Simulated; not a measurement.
**SiO2 (P3_121): the host for defect calculations**

Aim: the runs on the perfect crystal SiO2 (P3_121) that a defect calculation needs first.

Program: an electronic-structure code. Level of theory: plane-wave PAW DFT, PBEsol; relaxation of the defect-free supercell in its symmetry; PAW set soft_1, in the first sound run; inputs show where later runs differ. Results are calculated unless marked as measured.

Most raw output is cut from this account.

### Step 1. Set-up

Symmetry: P3_121, No. 152, trigonal system. The conventional cell has a = 4.948 Å, b = 4.948 Å, c = 5.441 Å, α = 90.00°, β = 90.00°, γ = 120.00°. Si has 4 O at 1.62 Å nearest. Nearest to Si lie 4 O at 1.62 Å. Nearest to O lie 2 Si at 1.62 Å. O has 2 Si at 1.62 Å nearest. Nearest to O lie 2 Si at 1.62 Å. Farther neighbours and most contacts between anions are not listed.

### Step 2. Defect free supercell relaxed in its symmetry

This cell, the one that will hold the defects, is built from the relaxed host. Its coarser k-points can move the atoms a little, so it is relaxed from the symmetric sites, as the reference for the test of stability.

Input file pristine.symmetric/input.yaml:

```yaml
crystal:
  lattice:
    - [-2.4742015218, 4.2854427439, 5.4413215853]
    - [4.9484030435, 0.0, 5.4413215853]
    - [4.9484030435, 8.5708854877, 0.0]
  atoms:
    - { symbol: Si, position: [0.0, 0.0, 0.2648580207] }
    - { symbol: Si, position: [0.5, 0.5, 0.0148580206] }
    - { symbol: Si, position: [0.0684753127, 0.598191354, 0.200904323] }
    - { symbol: Si, position: [0.5684753127, 0.098191354, 0.450904323] }
    - { symbol: Si, position: [0.4315246873, 0.901808646, 0.2842376564] }
    - { symbol: Si, position: [0.9315246873, 0.401808646, 0.0342376564] }
    - { symbol: O, position: [0.4653950339, 0.3199925218, 0.4735454913] }
    - { symbol: O, position: [0.9653950339, 0.8199925218, 0.2235454913] }
[... 24 atom lines left out ...]
    - { symbol: O, position: [0.4802158971, 0.0677298806, 0.8325933075] }
    - { symbol: O, position: [0.9802158971, 0.5677298806, 0.5825933075] }
    - { symbol: O, position: [0.3070978033, 0.5741813077, 0.6402080901] }
    - { symbol: O, position: [0.8070978033, 0.0741813077, 0.8902080901] }
basis:
  ecutwfc: 420
  xc_grid: 2
hamiltonian:
  xc: pbesol
  pseudopotentials: { kind: paw, paw: { folder: soft_1 }, xc_functional: pbe }
kpoints:
  mp_grid: { grid: [1, 1, 1] }
scf:
  occupations: { method: fermi_dirac, width: 0.01 }
  max_iter: 100
  lower_state_search: "off"
output:
  forces: true
relax:
  f_tol: 0.015
  max_steps: 60
  escape_saddle: false
checkpoint:
  write: "../pristine.symmetric.run"
  compress: false
  write_wavefunctions: false
  write_every: 100000
```

Run with:

```
> dft run input.yaml --threads 8 --pin off --max-ram 18841MiB --backend cpu --events-out ev --progress --plain --runs-dir out
```

Elapsed: 3.5 s, on 8 threads of Arm Neoverse V2, shared host; peak memory 0.52 GiB; 22 s of CPU time.

Step by step:

```csv
step,energy less that of the first step (eV),largest force component (eV/Å)
1,0.0000,0.0739
2,-0.0016,0.0586
3,-0.0051,0.0266
4,-0.0055,0.0205
5,-0.0032,0.0393
6,-0.0060,0.0114
```

Relaxation step 5 was tried and not accepted.

The run keeps the 4 symmetry operations that it works with, so distortions that break them were not tested.

The atoms that moved most (Å):

```csv
atom,dx,dy,dz,length
O26,0.008,0.012,-0.012,0.019
O8,0.008,0.012,-0.012,0.019
O25,0.008,0.012,-0.012,0.019
O7,0.008,0.012,-0.012,0.019
O10,-0.012,-0.012,0.000,0.017
O9,-0.012,-0.012,0.000,0.017
O28,-0.012,-0.012,0.000,0.017
O27,-0.012,-0.012,0.000,0.017
```

Final coordinates:

```xyz
36
Lattice="-2.4742 4.2854 5.4413 4.9484 0.0000 5.4413 4.9484 8.5709 0.0000" Properties=species:S:1:pos:R:3 pbc="T T T"
Si    1.3122    2.2666   -0.0018
Si    1.3122    2.2666    5.4395
Si    3.7860    2.0179    3.6294
Si    1.3118    6.3033    3.6294
Si    4.8007    4.2850    7.2563
Si   -0.1477    4.2850    7.2563
O     2.7829    6.0652    4.2614
O     2.7829    6.0652    9.7027
O     5.7294    3.6506    6.0876
O     0.7810    3.6506    6.0876
O     3.8482    3.1518    2.4698
O     3.8482    3.1518    7.9111
O     1.3765    1.1346    1.1584
O     3.8507    5.4201    6.5997
O     0.7958    4.9121    2.9787
O     0.7958    4.9121    8.4200
O     2.7846    2.5143    4.8082
O     0.3104    6.7997    4.8082
Si    3.7864    6.5521   -0.0018
Si    3.7864    6.5521    5.4395
Si    6.2602    6.3033    3.6294
Si    3.7860   10.5888    3.6294
Si    7.2749    8.5705    7.2563
Si    2.3265    8.5705    7.2563
O     5.2571   10.3506    4.2614
O     5.2571   10.3506    9.7027
O     8.2036    7.9361    6.0876
O     3.2552    7.9361    6.0876
O     6.3224    7.4372    2.4698
O     6.3224    7.4372    7.9111
O     3.8507    5.4201    1.1584
O     6.3249    9.7055    6.5997
O     3.2700    9.1975    2.9787
O     3.2700    9.1975    8.4200
O     5.2588    6.7997    4.8082
O     2.7846   11.0852    4.8082
```

From the first step to the last the energy fell by 0.006 eV, and the largest move was 0.019 Å (O26 and 3 other atoms alike).

### Step 3. Defect free supercell relaxed from displaced atoms

This step: plane-wave PAW DFT, PBEsol; relaxation of the defect-free supercell from random displacements, a test of the host's stability; PAW set soft_1.

pristine.rattled/input.yaml, as its differences from pristine.symmetric/input.yaml of step 2:

```diff
@@ -58,6 +58,6 @@
   f_tol: 0.015
-  max_steps: 60
-  escape_saddle: false
+  max_steps: 120
+  random_displacement: { amplitude: 0.06, seed: 1828 }
 checkpoint:
-  write: "../pristine.symmetric.run"
+  write: "../pristine.rattled.run"
   compress: false
```

Elapsed: 5.2 s, on 8 threads; peak memory 0.53 GiB.

The steps of the relaxation:

```csv
step,energy less that of the first step (eV),largest force component (eV/Å)
1,0.0000,4.7304
2,-1.3133,2.6323
3,-2.2841,0.0714
4,-2.1471,0.3850
5,-2.2873,0.0428
6,-2.2879,0.0191
7,-2.2880,0.0173
8,-2.2882,0.0118
```

Relaxation step 4 was tried and not accepted.

The atoms that moved most (Å, from the sites as typed, ahead of the random displacement, the mean shift of all atoms taken out):

```csv
atom,dx,dy,dz,length
O8,0.008,0.014,-0.012,0.020
O7,0.008,0.012,-0.013,0.020
O25,0.008,0.013,-0.012,0.019
O26,0.008,0.013,-0.012,0.019
O28,-0.012,-0.012,0.001,0.017
O18,0.010,-0.002,0.013,0.017
O36,0.010,-0.004,0.013,0.017
O14,-0.006,-0.011,-0.011,0.016
```

Final coordinates:

```xyz
36
Lattice="-2.4742 4.2854 5.4413 4.9484 0.0000 5.4413 4.9484 8.5709 0.0000" Properties=species:S:1:pos:R:3 pbc="T T T"
Si    1.3091    2.2759   -0.0027
Si    1.3089    2.2753    5.4386
Si    3.7825    2.0269    3.6280
Si    1.3074    6.3131    3.6284
Si    4.7963    4.2938    7.2554
Si   -0.1508    4.2939    7.2551
O     2.7793    6.0744    4.2592
O     2.7795    6.0755    9.7016
O     5.7274    3.6595    6.0888
O     0.7784    3.6594    6.0874
O     3.8447    3.1606    2.4686
O     3.8438    3.1603    7.9100
O     1.3731    1.1432    1.1569
O     3.8455    5.4275    6.5974
O     0.7899    4.9223    2.9781
O     0.7932    4.9212    8.4181
O     2.7812    2.5224    4.8069
O     0.3073    6.8098    4.8078
Si    3.7833    6.5608   -0.0025
Si    3.7823    6.5603    5.4378
Si    6.2567    6.3121    3.6279
Si    3.7822   10.5976    3.6285
Si    7.2713    8.5792    7.2556
Si    2.3233    8.5791    7.2550
O     5.2538   10.3601    4.2604
O     5.2536   10.3603    9.7020
O     8.2013    7.9449    6.0881
O     3.2517    7.9443    6.0868
O     6.3191    7.4463    2.4688
O     6.3179    7.4462    7.9097
O     3.8472    5.4287    1.1577
O     6.3212    9.7141    6.5990
O     3.2666    9.2061    2.9778
O     3.2684    9.2062    8.4172
O     5.2548    6.8071    4.8067
O     2.7814   11.0935    4.8074
```

The relaxation ends 64 meV an atom lower than the displaced start, with a largest force component of 0.012 eV/Å.

### Step 4. Host on a dense mesh

This step: plane-wave PAW DFT, PBEsol; single point of the defect-free host, a test of the k-point sampling; PAW set soft_1.

System of this step: SiO2 (P3_121). It takes space group P3_121 (No. 152, trigonal). The conventional cell has a = 4.948 Å, b = 4.948 Å, c = 5.441 Å, α = 90.00°, β = 90.00°, γ = 120.00°. Nearest to Si lie 4 O at 1.62 Å. O has 2 Si at 1.62 Å nearest. Farther neighbours and most contacts between anions are not listed.

Input file dense/input.yaml:

```yaml
crystal:
  lattice:
    - [4.9484030435, 0.0, 0.0]
    - [-2.4742015218, 4.2854427439, 0.0]
    - [0.0, 0.0, 5.4413215853]
  atoms:
    - { symbol: Si, position: [0.5297160413, 0.5297160413, 0.0] }
    - { symbol: Si, position: [0.0, 0.4702839587, 0.6666666667] }
    - { symbol: Si, position: [0.4702839587, 0.0, 0.3333333333] }
    - { symbol: O, position: [0.2670835044, 0.4124860165, 0.7853875556] }
    - { symbol: O, position: [0.5875139835, 0.8545974879, 0.118720889] }
    - { symbol: O, position: [0.1454025121, 0.7329164956, 0.4520542223] }
    - { symbol: O, position: [0.4124860165, 0.2670835044, 0.2146124444] }
    - { symbol: O, position: [0.7329164956, 0.1454025121, 0.5479457777] }
    - { symbol: O, position: [0.8545974879, 0.5875139835, 0.881279111] }
basis:
  ecutwfc: 420
  xc_grid: 2
hamiltonian:
  xc: pbesol
  pseudopotentials: { kind: paw, paw: { folder: soft_1 }, xc_functional: pbe }
kpoints:
  mp_grid: { grid: [7, 7, 5] }
scf:
  occupations: { method: fermi_dirac, width: 0.01 }
  max_iter: 100
  lower_state_search: "off"
checkpoint:
  write: "../dense.run"
  compress: false
  write_wavefunctions: false
  write_every: 100000
```

The job ended after 1.3 s (8 threads; peak memory 0.47 GiB; 9 s of CPU time).

### Step 5. Defect free supercell at the zone centre

The supercell is run at the zone centre, to see how far that sampling misses the dense mesh.

System of this step: SiO2 (P3_121). It takes space group P3_121 (No. 152, trigonal). The conventional cell has a = 4.948 Å, b = 4.948 Å, c = 5.441 Å, α = 90.00°, β = 90.00°, γ = 120.00°. Nearest to Si lie 4 O at 1.62 Å. Si has 4 O at 1.62 Å nearest. Nearest to O lie 2 Si at 1.62 Å. O has 2 Si at 1.62 Å nearest. Farther neighbours and most contacts between anions are not listed.

pristine.sampling_gamma/input.yaml, as its differences from pristine.rattled/input.yaml of step 3:

```diff
@@ -54,10 +54,4 @@
   lower_state_search: "off"
-output:
-  forces: true
-relax:
-  f_tol: 0.015
-  max_steps: 120
-  random_displacement: { amplitude: 0.06, seed: 1828 }
 checkpoint:
-  write: "../pristine.rattled.run"
+  write: "../pristine.sampling_gamma.run"
   compress: false
```

Elapsed: 0.82 s, on 8 threads; peak memory 0.51 GiB.

### Step 6. Summary of results

```json
{
  "supercell relaxed in its symmetry less the displaced and relaxed one": "0.000 eV",
  "energy an atom at the zone centre alone less that on the dense mesh": "0.005 eV"
}
```

**Reading.** Step 3: The energy fell by 2.288 eV from the randomly displaced start; against the sites as typed, O8 ends farthest off, by 0.02 Å, once the mean shift is taken out. The displaced cell ends within 0.01 eV of the symmetric one relaxed in its symmetry, so no lower structure shows in this supercell. All at zero temperature.

[Logs are printed without paths, hosts, clocks, repeated set-up lines and the standing remarks that a program may print on its own settings, such as how far it seeks lower states.]

[Hosts, paths, dates, database ids (printed as entryN), source tags and the programs' standing remarks are cut or masked in the printed files.]

[Runs of the host that timed out are not shown.]

[For some hosts the program warned that the k-mesh of the response run may be too coarse for force constants and the static dielectric constant; such warnings are not always shown.]
